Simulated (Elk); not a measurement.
# BP (F-43m): optical spectra by all-electron TDDFT kernels and BSE

Aim: the absorption spectrum of BP (F-43m) from independent particles, RPA, two TDDFT kernels and the Bethe-Salpeter equation.

Main program and level: Elk 11.2.3 (patched build); PBE with a scissors shift, linear response and BSE, all-electron APW+lo.

This is a report of a sequence of runs, with most program output left out.

## Step 1: Set-up

Symmetry: F-43m, No. 216, cubic system. Conventional cell: a = 4.538 Å, b = 4.538 Å, c = 4.538 Å, α = 90.00°, β = 90.00°, γ = 90.00°. Nearest to B lie 4 P at 1.97 Å. Nearest to P lie 4 B at 1.97 Å. Farther neighbours are not listed.

Structure file:

```cif
data_structure
_symmetry_space_group_name_H-M 'P 1'
_symmetry_Int_Tables_number 1
_cell_length_a 3.2089
_cell_length_b 3.2089
_cell_length_c 3.2089
_cell_angle_alpha 60.000
_cell_angle_beta 60.000
_cell_angle_gamma 60.000
_cell_volume 23.36
loop_
_atom_site_label
_atom_site_type_symbol
_atom_site_fract_x
_atom_site_fract_y
_atom_site_fract_z
_atom_site_occupancy
B1 B 0.00000 0.00000 0.00000 1
P2 P 0.25000 0.25000 0.25000 1
```

The cell and positions come from the Crystallography Open Database and are kept as given unless a step says otherwise.

## Step 2: Ground state

elk.in

```
tasks
  0

xctype
  20

rgkmax
  8.5

gmaxvr
  18.0

lmaxapw
  10

lmaxo
  8

nxlo
  2

lorbcnd
  .true.

autolinengy
  .true.

tshift
  .false.

ngridk
  8 8 8

swidth
  0.0005

maxscl
  80

sppath
  './'

avec
  0.0000000000 4.2877885768 4.2877885768
  4.2877885768 0.0000000000 4.2877885768
  4.2877885768 4.2877885768 0.0000000000

atoms
  2
  'B.in'
  1
  0.0000000000 0.0000000000 0.0000000000
  'P.in'
  1
  0.2500000000 0.2500000000 0.2500000000
```

On the command line:

```
$ OMP_NUM_THREADS=4 elk > log
```

The job ended after 22 s (4 threads of Arm Neoverse V2, shared host; peak memory 0.12 GiB).

Gap 1.28 eV, least direct gap 3.41 eV on this mesh.

## Step 3: TB09 potential

The TB09 potential is fitted to give wider gaps than a GGA at the cost of a density functional; the difference of the two least direct gaps sets the scissors shift.

Edit elk.in of step 2 so:

```diff
@@ -4,3 +4,3 @@
 xctype
-  20
+  100 208 12
 
@@ -18,9 +18,3 @@
 
-nxlo
-  2
-
 lorbcnd
-  .true.
-
-autolinengy
   .true.
@@ -37,3 +31,12 @@
 maxscl
-  80
+  35
+
+mixtype
+  3
+
+epspot
+  1.e-5
+
+epsengy
+  1.0
```

On the command line:

```
$ OMP_NUM_THREADS=4 elk > log
```

Run time: 53 s. Hardware: 4 threads; peak memory 0.12 GiB.

Gap 2.01 eV, least direct gap 4.23 eV on this mesh. The potential's own target was not met, but the gap had settled. The shift taken is 0.824 eV.

## Step 4: Shifted mesh for spectra

Spectra converge faster on a mesh shifted off the symmetry points, so the states are solved again there.

Edit elk.in of step 3 so:

```diff
@@ -4,3 +4,3 @@
 xctype
-  100 208 12
+  20
 
@@ -18,3 +18,9 @@
 
+nxlo
+  2
+
 lorbcnd
+  .true.
+
+autolinengy
   .true.
@@ -25,3 +31,3 @@
 ngridk
-  8 8 8
+  4 4 4
 
@@ -31,12 +37,9 @@
 maxscl
-  35
+  80
 
-mixtype
-  3
+vkloff
+  0.05 0.15 0.25
 
-epspot
-  1.e-5
-
-epsengy
-  1.0
+nempty
+  10
```

On the command line:

```
$ OMP_NUM_THREADS=4 elk > log
```

Elapsed: 32 s, on 4 threads; peak memory 0.13 GiB.

Gap 1.40 eV, least direct gap 3.43 eV on this mesh.

## Step 5: Independent particles

The simplest spectrum: a sum over transitions, no local fields.

Edit elk.in of step 4 so:

```diff
@@ -1,3 +1,4 @@
 tasks
-  0
+  120
+  121
 
@@ -33,8 +34,2 @@
 
-swidth
-  0.0005
-
-maxscl
-  80
-
 vkloff
@@ -44,2 +39,20 @@
   10
+
+swidth
+  0.00551
+
+scissor
+  0.03028
+
+gmaxrf
+  2.5
+
+wplot
+  264 100 0
+  0.0 0.4862
+
+optcomp
+  1 1
+  2 2
+  3 3
```

On the command line:

```
$ OMP_NUM_THREADS=4 elk > log
```

The job ended after 0.94 s (4 threads; peak memory 0.08 GiB).

ε(0) = 10.33, tallest peak 65.6 at 6.67 eV.

## Step 6: RPA with local fields

Local fields come in through the Hartree kernel.

Edit elk.in of step 5 so:

```diff
@@ -1,4 +1,3 @@
 tasks
-  120
-  121
+  320
 
@@ -47,3 +46,3 @@
 gmaxrf
-  2.5
+  1.5
 
@@ -57,2 +56,5 @@
   3 3
+
+fxctype
+  1
```

On the command line:

```
$ OMP_NUM_THREADS=4 elk > log
```

It took 1.5 s on 4 threads; peak memory 0.09 GiB; 5.3 s of CPU time.

ε(0) = 9.89, tallest peak 58.7 at 6.67 eV.

## Step 7: Bootstrap kernel

The bootstrap kernel is long-ranged and tied to the screening, and can bind an exciton.

Edit elk.in of step 6 so:

```diff
@@ -58,3 +58,3 @@
 fxctype
-  1
+  210
```

On the command line:

```
$ OMP_NUM_THREADS=4 elk > log
```

Wall time 1.6 s (4 threads); peak memory 0.09 GiB.

ε(0) = 10.72, tallest peak 60.5 at 6.51 eV.

## Step 8: Adiabatic LDA kernel

A local kernel lacks the 1/q² term that binds excitons in a solid.

Edit elk.in of step 7 so:

```diff
@@ -58,3 +58,3 @@
 fxctype
-  210
+  3
```

On the command line:

```
$ OMP_NUM_THREADS=4 elk > log
```

The job ended after 2.1 s (4 threads; peak memory 0.09 GiB).

ε(0) = 10.01, tallest peak 60.6 at 6.67 eV.

## Step 9: Inverse dielectric matrix

The static inverse dielectric matrix screens the electron-hole attraction in the next steps.

Edit elk.in of step 8 so:

```diff
@@ -1,3 +1,3 @@
 tasks
-  320
+  180
 
@@ -46,3 +46,3 @@
 gmaxrf
-  1.5
+  2.5
 
@@ -56,5 +56,2 @@
   3 3
-
-fxctype
-  3
```

On the command line:

```
$ OMP_NUM_THREADS=4 elk > log
```

Wall time 14 s (4 threads); peak memory 0.09 GiB; 54 s of CPU time.

## Step 10: BSE

Light makes an electron and a hole together. The Bethe-Salpeter equation adds their screened attraction and their exchange, in a window of bands around the gap.

Edit elk.in of step 9 so:

```diff
@@ -1,3 +1,5 @@
 tasks
-  180
+  185
+  186
+  187
 
@@ -57,2 +59,8 @@
 
+nvbse
+  3
+
+ncbse
+  3
+
 sppath
```

On the command line:

```
$ OMP_NUM_THREADS=4 elk > log
```

Wall time 23 s (4 threads); peak memory 0.1 GiB.

ε(0) = 11.18, tallest peak 47.4 at 6.06 eV; lowest state 3.952 eV.

Broadening 0.15 eV; scissors 0.82 eV from TB09; shifted mesh; transition window only; mean of xx, yy and zz. Limits: finite bands, cutoff and mesh; coarse k mesh; exciton not shown settled in the k mesh. ε₂, BSE against photon energy; read off at these points:

```
photon energy (eV)  ε₂, BSE
             0.000        0
             0.250   0.0251
             0.500   0.0509
             0.750   0.0782
             1.000    0.108
             1.250    0.141
             1.500    0.179
             1.750    0.223
             2.000    0.278
             2.250    0.346
             2.500    0.435
             2.750    0.558
             3.000    0.740
             3.250     1.04
             3.500     1.63
             3.750     3.37
             4.000     9.08
             4.250     13.7
             4.500     11.1
             4.750     12.4
             5.000     20.3
             5.250     33.7
             5.500     33.8
             5.750     41.8
             6.000     47.0
             6.064     47.3
             6.250     36.4
             6.500     22.1
             6.750     12.4
             7.000     8.24
             7.250     7.16
             7.500     4.62
             7.750     3.51
             8.000     3.21
             8.250     3.54
             8.500     2.89
             8.750     2.28
             9.000     1.55
             9.250     1.53
             9.500     1.58
             9.750     1.81
            10.000     1.75
            10.250     1.82
            10.500     1.84
            10.750     2.01
            11.000     1.79
            11.250     1.59
            11.500     1.51
            11.750     1.26
            12.000     1.21
            12.250    0.997
            12.500     1.08
            12.750     1.05
            13.000    0.808
```

## Step 11: BSE, triplet (no exchange term)

Edit elk.in of step 10 so:

```diff
@@ -65,2 +65,5 @@
 
+hxbse
+  .false.
+
 sppath
```

On the command line:

```
$ OMP_NUM_THREADS=4 elk > log
```

The job ended after 16 s (4 threads; peak memory 0.1 GiB).

The lowest triplet lies at 3.906 eV; without spin-orbit coupling triplets are dark, so no spectrum is read.

## Step 12: BSE, no direct term

Edit elk.in of step 11 so:

```diff
@@ -65,3 +65,3 @@
 
-hxbse
+hdbse
   .false.
```

On the command line:

```
$ OMP_NUM_THREADS=4 elk > log
```

Elapsed: 8.4 s, on 4 threads; peak memory 0.1 GiB; 36 s of CPU time.

ε(0) = 9.53, tallest peak 60.2 at 6.77 eV; lowest state 4.284 eV.

## Step 13: BSE, fewer transitions

Edit elk.in of step 12 so:

```diff
@@ -60,9 +60,6 @@
 nvbse
-  3
+  2
 
 ncbse
-  3
-
-hdbse
-  .false.
+  2
```

On the command line:

```
$ OMP_NUM_THREADS=4 elk > log
```

It took 18 s on 4 threads; peak memory 0.09 GiB; 71 s of CPU time.

ε(0) = 9.73, tallest peak 45.0 at 6.06 eV; lowest state 3.956 eV.

## Step 14: BSE, beyond Tamm-Dancoff

Edit elk.in of step 13 so:

```diff
@@ -60,6 +60,9 @@
 nvbse
-  2
+  3
 
 ncbse
-  2
+  3
+
+bsefull
+  .true.
```

On the command line:

```
$ OMP_NUM_THREADS=4 elk > log
```

The job ended after 40 s (4 threads; peak memory 0.13 GiB).

ε(0) = 11.20, tallest peak 47.4 at 6.01 eV; lowest state 3.951 eV.

## Step 15: BSE, no conduction bands

Edit elk.in of step 14 so:

```diff
@@ -63,6 +63,3 @@
 ncbse
-  3
-
-bsefull
-  .true.
+  0
```

On the command line:

```
$ OMP_NUM_THREADS=4 elk > log
```

Elapsed: 0.3 s, on 4 threads; peak memory 0.07 GiB.

The run stopped with an error after 0.3 s.

The program's words: Error(genidxbse): invalid number of valence or conduction transition states : 3 0

The fault put into this input: no conduction bands.

## Step 16: The spectra together

All on the shifted 4×4×4 mesh, broadened by 0.15 eV. Times are wall times on 4 threads of Arm Neoverse V2, shared host, good to a factor of about two. BSE times leave out the screening step.

```
                          level   ε(0)  tallest peak (eV)  height  lowest state (eV)  binding (eV)    time
          independent particles  10.33               6.67    65.6                  -             -  0.94 s
          RPA with local fields   9.89               6.67    58.7                  -             -   1.5 s
               bootstrap kernel  10.72               6.51    60.5                  -             -   1.6 s
           adiabatic LDA kernel  10.01               6.67    60.6                  -             -   2.1 s
                            BSE  11.18               6.06    47.4              3.952         0.305    23 s
BSE, triplet (no exchange term)      -                  -       -              3.906         0.351    16 s
            BSE, no direct term   9.53               6.77    60.2              4.284        -0.027   8.4 s
         BSE, fewer transitions   9.73               6.06    45.0              3.956         0.301    18 s
       BSE, beyond Tamm-Dancoff  11.20               6.01    47.4              3.951         0.306    40 s
```

## Step 17: What came out

| Quantity | Value |
| --- | --- |
| PBE gap | 1.28 eV |
| TB09 gap | 2.01 eV (loop not fully converged; the shift rests on it) |
| lowest exciton, BSE | 3.95 eV (not settled in the k mesh) |
| kernel nearest to BSE | bootstrap kernel |

**Reading.** Judged by the weight under ε₂ up to 1 eV above the direct gap, bootstrap kernel comes nearest to BSE (52 % of it); the others hold 40 % (independent particles), 38 % (adiabatic LDA kernel) and 37 % (RPA with local fields). BSE puts the lowest exciton at 3.95 eV, 0.30 eV under the least direct gap on this mesh; one mesh cell's Coulomb term is 0.36 eV, so the binding is not shown settled. Local fields lower ε(0) from 10.33 to 9.89. BSE gives 11.18 from its narrow window of bands, against 9.53 without the direct term. No kernel puts its tallest peak under the direct gap; smaller peaks under it are not judged by this test. The variant «triplet (no exchange term)» moves the lowest state by −0.047 eV. The variant «no direct term» moves the lowest state by +0.332 eV. The variant «fewer transitions» moves the lowest state by +0.004 eV. The variant «beyond Tamm-Dancoff» moves the lowest state by −0.002 eV. The mesh is coarse, so peak shapes are jagged and only trends between levels carry over. The shifted mesh breaks the symmetry, so axes that should agree can differ.

[Paths, hosts, dates, memory and timing lines, banners, echoed tables and standing remarks are left out of the program output.]

[Logs are printed without paths, hosts, clocks, repeated set-up lines and the standing remarks that a program may print on its own settings, such as how far it seeks lower states.]

[Runs of the session that timed out or met a known fault of the program may be left out.]

[Hosts, paths, dates, database ids (printed as entryN), source tags and the programs' standing remarks are cut or masked in the printed files.]
